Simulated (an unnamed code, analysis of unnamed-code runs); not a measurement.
# A hop of O in LaScO3 (Pnma), charge +2, part 3 of 4

Wanted: path and barrier of a jump of O in LaScO3 (Pnma) at charge +2. The case: V_O hop (3.0 Å), in a cell of 40 host atoms with 1 O taken out.

unnamed code; plane-wave PAW DFT, PBE; nudged elastic band between two relaxed defect structures at fixed charge in a uniform background.

So far: Set-up; Relaxation of the start point, charge +2; Relaxation of the end point, charge +2.

## Step 4: Nudged elastic band, charge +2

5 movable images are laid between the ends on straight lines. Each image feels the true force across the path and a spring force along it. The highest image is set to climb to the top of the path.

This step: plane-wave PAW DFT, PBE; nudged elastic band between two relaxed defect structures at fixed charge in a uniform background.

qp2.neb/input.yaml

```yaml
crystal:
  lattice:
    - [0.0, 8.14383348, 5.69789441]
    - [5.83496955, 0.0, 5.69789441]
    - [5.83496955, 8.14383348, 0.0]
  atoms:
    - { symbol: La, position: [0.15368288, 0.86414717, 0.09633304] }
    - { symbol: La, position: [0.67283149, 0.36609613, 0.57720525] }
    - { symbol: La, position: [0.35903856, 0.15312768, 0.37941121] }
    - { symbol: La, position: [0.87060459, 0.64154642, 0.89100411] }
    - { symbol: La, position: [0.13252825, 0.35389553, 0.11747107] }
    - { symbol: La, position: [0.64187623, 0.84438395, 0.60815382] }
    - { symbol: La, position: [0.35333588, 0.62648176, 0.41620481] }
    - { symbol: La, position: [0.83378279, 0.14599687, 0.8967303] }
    - { symbol: Sc, position: [0.249722, 0.75353897, 0.75312132] }
    - { symbol: Sc, position: [0.75315019, 0.24398883, 0.24781032] }
    - { symbol: Sc, position: [0.23010927, 0.24964713, 0.74498875] }
    - { symbol: Sc, position: [0.75541784, 0.75510105, 0.24649653] }
    - { symbol: Sc, position: [0.00352734, 0.50701285, 0.49460597] }
    - { symbol: Sc, position: [0.50499648, -0.0252397, 0.01991424] }
    - { symbol: Sc, position: [0.00220606, -0.00504543, 0.49688194] }
    - { symbol: Sc, position: [0.49688709, 0.50638204, 0.00029343] }
    - { symbol: O, position: [0.29849974, 0.59754603, 0.95150983] }
    - { symbol: O, position: [0.81738925, 0.08356682, 0.43262097] }
    - { symbol: O, position: [0.08777856, 0.30474833, 0.65775235] }
    - { symbol: O, position: [0.59224683, 0.80030098, 0.16224139] }
    - { symbol: O, position: [0.91078848, 0.69025909, 0.33922639] }
    - { symbol: O, position: [0.1947171, 0.90714222, 0.55518882] }
    - { symbol: O, position: [0.69479422, 0.40704575, 0.0553215] }
    - { symbol: O, position: [0.19105328, 0.51290339, 0.77552081] }
    - { symbol: O, position: [0.67395694, 0.03349942, 0.25941236] }
    - { symbol: O, position: [0.04220675, 0.18685324, 0.0256496] }
    - { symbol: O, position: [0.52855781, 0.6796799, 0.52689867] }
    - { symbol: O, position: [0.28564262, 0.50777206, 0.28432] }
    - { symbol: O, position: [0.75660663, 0.03648501, 0.76906506] }
    - { symbol: O, position: [0.01280585, 0.28027712, 0.43062735] }
    - { symbol: O, position: [0.50499892, 0.79024326, 0.9272339] }
    - { symbol: O, position: [0.32278957, 0.97244702, 0.7450134] }
    - { symbol: O, position: [0.81939639, 0.47372499, 0.23714325] }
    - { symbol: O, position: [0.48094866, 0.31212083, 0.49337654] }
    - { symbol: O, position: [0.96568735, 0.82768535, 0.96434809] }
    - { symbol: O, position: [0.22433607, 1.00476828, 0.20777926] }
    - { symbol: O, position: [0.72310332, 0.48513598, 0.72145723] }
    - { symbol: O, position: [0.47448125, 0.22946893, 0.05899461] }
    - { symbol: O, position: [0.9905523, 0.71686522, 0.57608572] }
total_charge: 2
basis:
  ecutwfc: 420
  xc_grid: 2
hamiltonian:
  xc: pbe
kpoints:
  mp_grid: { grid: [1, 1, 1] }
scf:
  occupations: { method: fixed }
  max_iter: 60
output:
  forces: true
neb:
  images: 5
  f_tol: 0.03
  climbing: true
  initial_path: linear
  max_iterations: 45
  order_check: false
  final_atoms:
    - { symbol: La, position: [0.16220582, 0.84165442, 0.09979474] }
    - { symbol: La, position: [0.65414179, 0.37337215, 0.59695474] }
[... 3 atom lines left out ...]
    - { symbol: La, position: [0.6398364, 0.84759914, 0.60384063] }
    - { symbol: La, position: [0.33530325, 0.67229501, 0.39308722] }
[... 2 atom lines left out ...]
    - { symbol: Sc, position: [0.77879279, 0.24281594, 0.22744496] }
    - { symbol: Sc, position: [0.23232782, 0.24481141, 0.76999593] }
[... 6 atom lines left out ...]
    - { symbol: O, position: [0.78734886, 0.10556425, 0.45127409] }
    - { symbol: O, position: [0.10543269, 0.30837646, 0.64683213] }
[... 4 atom lines left out ...]
    - { symbol: O, position: [0.20194255, 0.52821729, 0.73314903] }
[... 1 atom line left out ...]
    - { symbol: O, position: [0.0338499, 0.1687587, 0.02830818] }
    - { symbol: O, position: [0.53000295, 0.68367686, 0.5252354] }
[... 4 atom lines left out ...]
    - { symbol: O, position: [0.33389707, 0.99093673, 0.70197737] }
[... 1 atom line left out ...]
    - { symbol: O, position: [0.40652536, 0.19931687, 0.83533542] }
[... 4 atom lines left out ...]
    - { symbol: O, position: [0.97265084, 0.72961514, 0.57328917] }
```

The run is started by

```bash
> dft run input.yaml --threads 4 --pin off --max-ram 7536MiB --backend cpu --events-out ev --progress --plain --runs-dir out
```

Numbers of over 12 decimals in the logs are rounded to 6 here.

Log:

```text
[...]
Warning: neb: disabling space-group detection — the band's intermediate images generally break the endpoint symmetry, so no spatial operation reduces the k-mesh or symmetrises the density, except that a semilocal band can use its path's symmetry ahead of [...]
[...]
parallel-image band execution: 4 concurrent image workers
NEB image 0
Crystal: 39 atoms, lattice volume = 541.517 Å³
Basis set: ecut = 420 eV, 10651 PW (Γ), exchange–correlation on 144×120×144 points (8 copies of the dense FFT grid, shifted against one another)
Bands: 195, of which v1, the nominal top of the filled ones, is band 156 counted from 1 (155 counted from 0)
Symmetry: 1 space group operations
k-points: 1
[...]
SCF iter   1: F=—  HF=-80240.119490 eV  |F-HF|=—  |Δ(HF+E_count)|=         —  Δρ=1.47e-2  dr2=1.45e0  ethr=1.77e-3  ⟨swp⟩=6.0  Hψ=676  notcnv=0  defer=36
[...]
SCF iter  10: F=-80239.764909 eV  HF=-80239.764909 eV  |F-HF|=1.03e-7  |Δ(HF+E_count)|=   3.82e-7  Δρ=2.89e-6  dr2=5.25e-8  ethr=3.21e-11  ⟨swp⟩=4.0  Hψ=824  notcnv=0
SCF 1 converged in 10 iterations: F = -80239.764909 eV  dr2 = 5.25e-8
[...]
NSCF: frozen V_eff on 1 k-points
NEB image 6
SCF iter   1: F=—  HF=-80240.011783 eV  |F-HF|=—  |Δ(HF+E_count)|=         —  Δρ=1.49e-2  dr2=1.63e0  ethr=1.77e-3  ⟨swp⟩=6.0  Hψ=675  notcnv=0  defer=35
[...]
SCF iter  10: F=-80239.607584 eV  HF=-80239.607584 eV  |F-HF|=1.56e-7  |Δ(HF+E_count)|=   7.98e-7  Δρ=3.88e-6  dr2=8.94e-8  ethr=3.21e-11  ⟨swp⟩=3.0  Hψ=782  notcnv=0
SCF 2 converged in 10 iterations: F = -80239.607584 eV  dr2 = 8.94e-8
[...]
NEB end point (image 0): max|allowed force component| = 4.697e-3 eV/Å (the criterion of neb.relax_end_points is 1.000e-2)
NEB end point (image 6): max|allowed force component| = 3.924e-3 eV/Å (the criterion of neb.relax_end_points is 1.000e-2)
NEB image 1
SCF iter   1: F=—  HF=-80239.408528 eV  |F-HF|=—  |Δ(HF+E_count)|=         —  Δρ=1.47e-2  dr2=1.34e0  ethr=1.77e-3  ⟨swp⟩=6.0  Hψ=676  notcnv=0  defer=37
[...]
SCF iter  10: F=-80239.082602 eV  HF=-80239.082602 eV  |F-HF|=5.65e-8  |Δ(HF+E_count)|=   7.62e-7  Δρ=2.69e-6  dr2=4.33e-8  ethr=3.21e-11  ⟨swp⟩=4.0  Hψ=667  notcnv=0
SCF 3 converged in 10 iterations: F = -80239.082602 eV  dr2 = 4.33e-8
NEB image 2
SCF iter   1: F=—  HF=-80237.963006 eV  |F-HF|=—  |Δ(HF+E_count)|=         —  Δρ=1.48e-2  dr2=1.29e0  ethr=1.77e-3  ⟨swp⟩=5.0  Hψ=674  notcnv=0  defer=37
[...]
SCF iter  10: F=-80237.647487 eV  HF=-80237.647487 eV  |F-HF|=4.80e-8  |Δ(HF+E_count)|=   2.18e-7  Δρ=2.89e-6  dr2=5.69e-8  ethr=3.21e-11  ⟨swp⟩=3.0  Hψ=830  notcnv=0
SCF 4 converged in 10 iterations: F = -80237.647487 eV  dr2 = 5.69e-8
NEB image 3
SCF iter   1: F=—  HF=-80237.151223 eV  |F-HF|=—  |Δ(HF+E_count)|=         —  Δρ=1.50e-2  dr2=1.34e0  ethr=1.77e-3  ⟨swp⟩=5.0  Hψ=676  notcnv=0  defer=36
[...]
SCF iter  10: F=-80236.822531 eV  HF=-80236.822531 eV  |F-HF|=5.42e-8  |Δ(HF+E_count)|=   1.64e-8  Δρ=2.91e-6  dr2=5.73e-8  ethr=3.21e-11  ⟨swp⟩=3.0  Hψ=768  notcnv=0
SCF 5 converged in 10 iterations: F = -80236.822531 eV  dr2 = 5.73e-8
NEB image 4
SCF iter   1: F=—  HF=-80237.830646 eV  |F-HF|=—  |Δ(HF+E_count)|=         —  Δρ=1.51e-2  dr2=1.47e0  ethr=1.77e-3  ⟨swp⟩=5.0  Hψ=672  notcnv=0  defer=37
[...]
SCF iter  10: F=-80237.468800 eV  HF=-80237.468800 eV  |F-HF|=9.28e-8  |Δ(HF+E_count)|=   1.84e-7  Δρ=3.34e-6  dr2=7.93e-8  ethr=3.21e-11  ⟨swp⟩=4.0  Hψ=809  notcnv=0
SCF 6 converged in 10 iterations: F = -80237.468800 eV  dr2 = 7.93e-8
NEB image 5
SCF iter   1: F=—  HF=-80239.235150 eV  |F-HF|=—  |Δ(HF+E_count)|=         —  Δρ=1.50e-2  dr2=1.56e0  ethr=1.77e-3  ⟨swp⟩=6.0  Hψ=674  notcnv=0  defer=36
[...]
SCF iter  10: F=-80238.849373 eV  HF=-80238.849373 eV  |F-HF|=1.39e-7  |Δ(HF+E_count)|=   5.41e-7  Δρ=3.53e-6  dr2=8.02e-8  ethr=3.21e-11  ⟨swp⟩=4.0  Hψ=813  notcnv=0
SCF 7 converged in 10 iterations: F = -80238.849373 eV  dr2 = 8.02e-8
NEB iter   1: max|band force component| = 5.646e0 eV/Å  barrier→ = 2.9424 eV  barrier← = 2.7851 eV  Δτ_max = 0.2000 Å  (70 SCF iters)
NEB image 1
[...]
iter 1 solved again at ethr=2.34e-4 eV; its pass at ethr=3.10e-3 eV (dr2=7.30e-1 eV) is discarded
[...]
SCF iter  10: F=-80239.140516 eV  HF=-80239.140516 eV  |F-HF|=2.09e-8  |Δ(HF+E_count)|=   3.29e-8  Δρ=2.36e-6  dr2=3.21e-8  ethr=3.21e-11  ⟨swp⟩=3.0  Hψ=629  notcnv=0
SCF 8 converged in 10 iterations: F = -80239.140516 eV  dr2 = 3.21e-8
NEB image 2
[...]
SCF iter  10: F=-80238.256349 eV  HF=-80238.256349 eV  |F-HF|=7.12e-8  |Δ(HF+E_count)|=   1.37e-7  Δρ=2.98e-6  dr2=6.61e-8  ethr=3.21e-11  ⟨swp⟩=3.0  Hψ=767  notcnv=0
SCF 9 converged in 10 iterations: F = -80238.256349 eV  dr2 = 6.61e-8
NEB image 3
[...]
SCF iter  10: F=-80237.694072 eV  HF=-80237.694072 eV  |F-HF|=4.97e-8  |Δ(HF+E_count)|=   1.77e-7  Δρ=3.00e-6  dr2=6.64e-8  ethr=3.21e-11  ⟨swp⟩=4.0  Hψ=667  notcnv=0
SCF 10 converged in 10 iterations: F = -80237.694072 eV  dr2 = 6.64e-8
NEB image 4
[...]
SCF iter  10: F=-80238.099044 eV  HF=-80238.099044 eV  |F-HF|=5.75e-8  |Δ(HF+E_count)|=   1.56e-7  Δρ=2.82e-6  dr2=6.67e-8  ethr=3.21e-11  ⟨swp⟩=4.0  Hψ=660  notcnv=0
SCF 11 converged in 10 iterations: F = -80238.099044 eV  dr2 = 6.67e-8
NEB image 5
[...]
SCF iter  10: F=-80239.022009 eV  HF=-80239.022009 eV  |F-HF|=4.95e-10  |Δ(HF+E_count)|=   4.50e-8  Δρ=3.10e-6  dr2=5.06e-8  ethr=3.21e-11  ⟨swp⟩=2.0  Hψ=633  notcnv=0
SCF 12 converged in 10 iterations: F = -80239.022009 eV  dr2 = 5.06e-8
NEB iter   2: max|band force component| = 2.007e0 eV/Å  barrier→ = 2.0708 eV  barrier← = 1.9135 eV  Δτ_max = 0.1685 Å  (50 SCF iters)
NEB image 1
[...]
SCF iter   9: F=-80239.464499 eV  HF=-80239.464499 eV  |F-HF|=2.85e-8  |Δ(HF+E_count)|=   1.96e-8  Δρ=3.12e-6  dr2=5.10e-8  ethr=3.21e-11  ⟨swp⟩=3.0  Hψ=786  notcnv=0
SCF 13 converged in 9 iterations: F = -80239.464499 eV  dr2 = 5.10e-8
NEB image 2
[...]
SCF iter  10: F=-80238.764230 eV  HF=-80238.764230 eV  |F-HF|=8.61e-9  |Δ(HF+E_count)|=   3.13e-8  Δρ=1.28e-6  dr2=9.65e-9  ethr=3.21e-11  ⟨swp⟩=4.0  Hψ=538  notcnv=0
SCF 14 converged in 10 iterations: F = -80238.764230 eV  dr2 = 9.65e-9
NEB image 3
[...]
NEB iter   6: max|band force component| = 1.548e-1 eV/Å  barrier→ = 1.0560 eV  barrier← = 0.8987 eV  CI = image 3  Δτ_max = 0.0276 Å  (39 SCF iters)
NEB iter   7: max|band force component| = 1.100e-1 eV/Å  barrier→ = 1.0446 eV  barrier← = 0.8873 eV  CI = image 3  Δτ_max = 0.0242 Å  (38 SCF iters)
NEB iter   8: max|band force component| = 1.135e-1 eV/Å  barrier→ = 1.0389 eV  barrier← = 0.8816 eV  CI = image 3  Δτ_max = 0.0121 Å  (38 SCF iters)
NEB iter   9: max|band force component| = 7.463e-2 eV/Å  barrier→ = 1.0360 eV  barrier← = 0.8787 eV  CI = image 3  Δτ_max = 0.0121 Å  (35 SCF iters)
NEB iter  10: max|band force component| = 8.678e-2 eV/Å  barrier→ = 1.0340 eV  barrier← = 0.8767 eV  CI = image 3  Δτ_max = 0.0061 Å  (35 SCF iters)
NEB iter  11: max|band force component| = 4.922e-2 eV/Å  barrier→ = 1.0332 eV  barrier← = 0.8759 eV  CI = image 3  Δτ_max = 0.0061 Å  (32 SCF iters)
NEB iter  12: max|band force component| = 3.953e-2 eV/Å  barrier→ = 1.0325 eV  barrier← = 0.8752 eV  CI = image 3  Δτ_max = 0.0061 Å  (30 SCF iters)
NEB iter  13: max|band force component| = 4.563e-2 eV/Å  barrier→ = 1.0319 eV  barrier← = 0.8746 eV  CI = image 3  Δτ_max = 0.0121 Å  (27 SCF iters)
NEB iter  14: max|band force component| = 3.766e-2 eV/Å  barrier→ = 1.0311 eV  barrier← = 0.8738 eV  CI = image 3  Δτ_max = 0.0198 Å  (32 SCF iters)
NEB image 1
[...]
SCF iter   5: F=-80239.548213 eV  HF=-80239.548213 eV  |F-HF|=5.08e-9  |Δ(HF+E_count)|=   1.34e-7  Δρ=3.85e-6  dr2=7.15e-8  ethr=3.21e-11  ⟨swp⟩=3.0  Hψ=703  notcnv=0
SCF 73 converged in 5 iterations: F = -80239.548213 eV  dr2 = 7.15e-8
NEB image 2
[...]
SCF iter   6: F=-80239.017421 eV  HF=-80239.017421 eV  |F-HF|=4.64e-8  |Δ(HF+E_count)|=   4.35e-8  Δρ=3.71e-6  dr2=6.53e-8  ethr=3.21e-11  ⟨swp⟩=4.0  Hψ=628  notcnv=0
SCF 74 converged in 6 iterations: F = -80239.017421 eV  dr2 = 6.53e-8
NEB image 3
[...]
SCF iter   6: F=-80238.733963 eV  HF=-80238.733963 eV  |F-HF|=2.87e-8  |Δ(HF+E_count)|=   2.49e-8  Δρ=3.48e-6  dr2=5.68e-8  ethr=3.21e-11  ⟨swp⟩=4.0  Hψ=636  notcnv=0
SCF 75 converged in 6 iterations: F = -80238.733963 eV  dr2 = 5.68e-8
NEB image 4
[...]
SCF iter   7: F=-80238.984525 eV  HF=-80238.984525 eV  |F-HF|=1.24e-9  |Δ(HF+E_count)|=   1.16e-8  Δρ=1.66e-6  dr2=1.33e-8  ethr=3.21e-11  ⟨swp⟩=4.0  Hψ=564  notcnv=0
SCF 76 converged in 7 iterations: F = -80238.984525 eV  dr2 = 1.33e-8
NEB image 5
[...]
SCF iter   7: F=-80239.433664 eV  HF=-80239.433664 eV  |F-HF|=1.80e-9  |Δ(HF+E_count)|=   4.61e-9  Δρ=1.81e-6  dr2=1.61e-8  ethr=3.21e-11  ⟨swp⟩=4.0  Hψ=569  notcnv=0
SCF 77 converged in 7 iterations: F = -80239.433664 eV  dr2 = 1.61e-8
NEB image 1
[...]
NEB image 2
[...]
NEB image 4
[...]
NEB image 5
[...]
NEB image 3
[...]
the band table was solved once a step of the walk had ended and its energy, with any forces and stress, was formed, with the checks that follow a solve (998 applications of the Hamiltonian). They found nothing against the state; [...]
NEB iter  15: max|band force component| = 2.930e-2 eV/Å  barrier→ = 1.0309 eV  barrier← = 0.8736 eV  CI = image 3  Δτ_max = 0.0000 Å  (31 SCF iters)
SCF converged after 6 iterations
Free energy (F): -80238.733963 eV
[...]
Internal energy: -80238.733963 eV  (E = F + TS)
E sigma→0 (E₀):  -80238.733963 eV
Fermi energy:    9.673622 eV
[...]
--- Forces (eV/Å), atoms counted from 1 ---
  atom   1  La    -0.00566829    -0.00260872     0.00157093
  atom   2  La    -0.00326765     0.00026940    -0.01173707
  [... 3 atoms left out ...]
  atom   6  La     0.00838190    -0.00028721     0.00213110
  atom   7  La    -0.00321030    -0.00231044    -0.00015898
  [... 2 atoms left out ...]
  atom  10  Sc    -0.00196023    -0.00413687    -0.00157824
  atom  11  Sc     0.00064938    -0.00363586    -0.00228928
  [... 6 atoms left out ...]
  atom  18  O      0.00350354     0.00340339     0.00366846
  [... 5 atoms left out ...]
  atom  24  O      0.00484510     0.00232373    -0.00052886
  [... 1 atom left out ...]
  atom  26  O      0.00024881     0.00314738    -0.00055795
  [... 5 atoms left out ...]
  atom  32  O     -0.00424125     0.00207547     0.00170896
  [... 1 atom left out ...]
  atom  34  O     -0.00108367     0.00105668     0.00290111
  [... 5 atoms left out ...]
  max |Σ_I F_I| component: 5.82e-5 eV/Å
--- Band table (eV) ---
[...]
this run last wrote the band of iteration 15 to <dir>
--- NEB band (7 images, 15 band iterations, 587 SCF iterations) ---
  forward barrier  = 1.030946 eV
  backward barrier = 0.873622 eV
  climbing image's point = of an order that was not read
  energies are F+E_penalty+E_count in eV, relative to image 0
  image     s (Å)  Δ vs image 0  max|band force component| (eV/Å)
      0    0.0000      0.000000                                 —
      1    0.6301      0.216695                          1.514e-2
      2    1.2602      0.747488                          1.441e-2
  *   3    1.8903      1.030946                          1.171e-2
      4    2.5207      0.780384                          2.930e-2
      5    3.1512      0.331245                          2.801e-2
      6    3.7817      0.157324                                 —
  climbing-image geometry (image 3):
  cell:  # Å, volume = 541.5167 Å³
    - [0.0, 8.14383348, 5.69789441]
    - [5.83496955, 0.0, 5.69789441]
    - [5.83496955, 8.14383348, 0.0]
  atoms:
    - { symbol: La, position: [0.154294, 0.855298, 0.101379] }
    - { symbol: La, position: [0.673695, 0.374830, 0.582477] }
    - { symbol: La, position: [0.352857, 0.148512, 0.370596] }
    - { symbol: La, position: [0.861792, 0.652989, 0.891043] }
    - { symbol: La, position: [0.134740, 0.354009, 0.119737] }
    - { symbol: La, position: [0.623300, 0.885069, 0.606505] }
    - { symbol: La, position: [0.339459, 0.646627, 0.417706] }
    - { symbol: La, position: [0.853330, 0.152118, 0.875293] }
    - { symbol: Sc, position: [0.246680, 0.748534, 0.756567] }
    - { symbol: Sc, position: [0.776442, 0.241032, 0.230228] }
    - { symbol: Sc, position: [0.230181, 0.245162, 0.758552] }
    - { symbol: Sc, position: [0.746422, 0.760326, 0.252477] }
    - { symbol: Sc, position: [0.004100, 0.513808, 0.493874] }
    - { symbol: Sc, position: [0.506535, -0.014586, 0.007112] }
    - { symbol: Sc, position: [-0.000844, -0.001226, 0.494256] }
    - { symbol: Sc, position: [0.502819, 0.506822, -0.003498] }
    - { symbol: O, position: [0.298243, 0.593742, 0.950151] }
    - { symbol: O, position: [0.843168, 0.082005, 0.407011] }
    - { symbol: O, position: [0.117626, 0.306132, 0.632032] }
    - { symbol: O, position: [0.578821, 0.818982, 0.166861] }
    - { symbol: O, position: [0.904404, 0.686281, 0.343372] }
    - { symbol: O, position: [0.189666, 0.908045, 0.555319] }
    - { symbol: O, position: [0.693312, 0.399818, 0.060004] }
    - { symbol: O, position: [0.171252, 0.524983, 0.770701] }
    - { symbol: O, position: [0.651117, 0.033700, 0.300542] }
    - { symbol: O, position: [0.037160, 0.181859, 0.025954] }
    - { symbol: O, position: [0.514900, 0.679600, 0.528836] }
    - { symbol: O, position: [0.288400, 0.522574, 0.275502] }
    - { symbol: O, position: [0.770537, 0.031021, 0.765301] }
    - { symbol: O, position: [0.027596, 0.278748, 0.423228] }
    - { symbol: O, position: [0.508430, 0.790329, 0.922384] }
    - { symbol: O, position: [0.297374, 0.966805, 0.757220] }
    - { symbol: O, position: [0.799914, 0.474282, 0.245937] }
    - { symbol: O, position: [0.484641, 0.211145, 0.659614] }
    - { symbol: O, position: [0.954039, 0.827383, 0.972086] }
    - { symbol: O, position: [0.229553, 1.002540, 0.204949] }
    - { symbol: O, position: [0.741356, 0.466725, 0.730606] }
    - { symbol: O, position: [0.468600, 0.237909, 0.050369] }
    - { symbol: O, position: [0.998851, 0.720143, 0.568177] }
```

Wall time 8.6 min (4 threads of Arm Neoverse N1, shared host); peak memory 2.3 GiB; 22 min of CPU time.

Reading the cycles: dr2 is the Hartree energy of the density residual (eV), the measure of convergence; HF is the Harris–Foulkes estimate of the energy, which meets the free energy F at convergence.

The path, image by image:

```
image  path (Å)  energy (eV)      O34: x, y, z (Å)
    0     0.000       0.0000   4.700, 7.935, 4.519
    1     0.630       0.2167   4.784, 8.354, 4.446
    2     1.260       0.7475   4.868, 8.838, 4.217
    3     1.890       1.0309   5.081, 9.319, 3.965
    4     2.521       0.7804   5.357, 9.741, 3.724
    5     3.151       0.3312  5.721, 10.025, 3.543
    6     3.782       0.1573  6.037, 10.114, 3.452
```

Numbers from this step:

```
free energy      : -80238.7340 eV
barrier forward  : 1.031 eV
barrier backward : 0.8736 eV
end less start   : 0.1573 eV
hop length       : 2.770 Å
```

Track of the atom that was set to move:

```
image  x (Å)  y (Å)  z (Å)  nearest neighbour  distance (Å)
    0    4.7  7.935  4.519                 Sc         2.099
    1  4.784  8.354  4.446                 Sc         2.036
    2  4.868  8.838  4.217                 Sc         1.967
    3  5.081  9.319  3.965                 Sc         1.945
    4  5.357  9.741  3.724                 Sc         1.983
    5  5.721  10.03  3.543                 Sc         2.045
    6  6.037  10.11  3.452                 Sc         2.087
```

The band met its tolerance of 0.03 eV/Å after 15 iterations, with image 3 on top (the start counts as 0). O34, which moves farthest between the ends, has 2 Sc at 2.10 to 2.18 Å nearest at the start and 1 Sc at 1.95 Å at the top.

(Part 3 of 4 ends here.)

[Logs are printed without paths, hosts, clocks, repeated set-up lines and the standing remarks that a program may print on its own settings, such as how far it seeks lower states.]

[Hosts, paths, dates, database ids (printed as entryN), source tags and the programs' standing remarks are cut or masked in the printed files.]
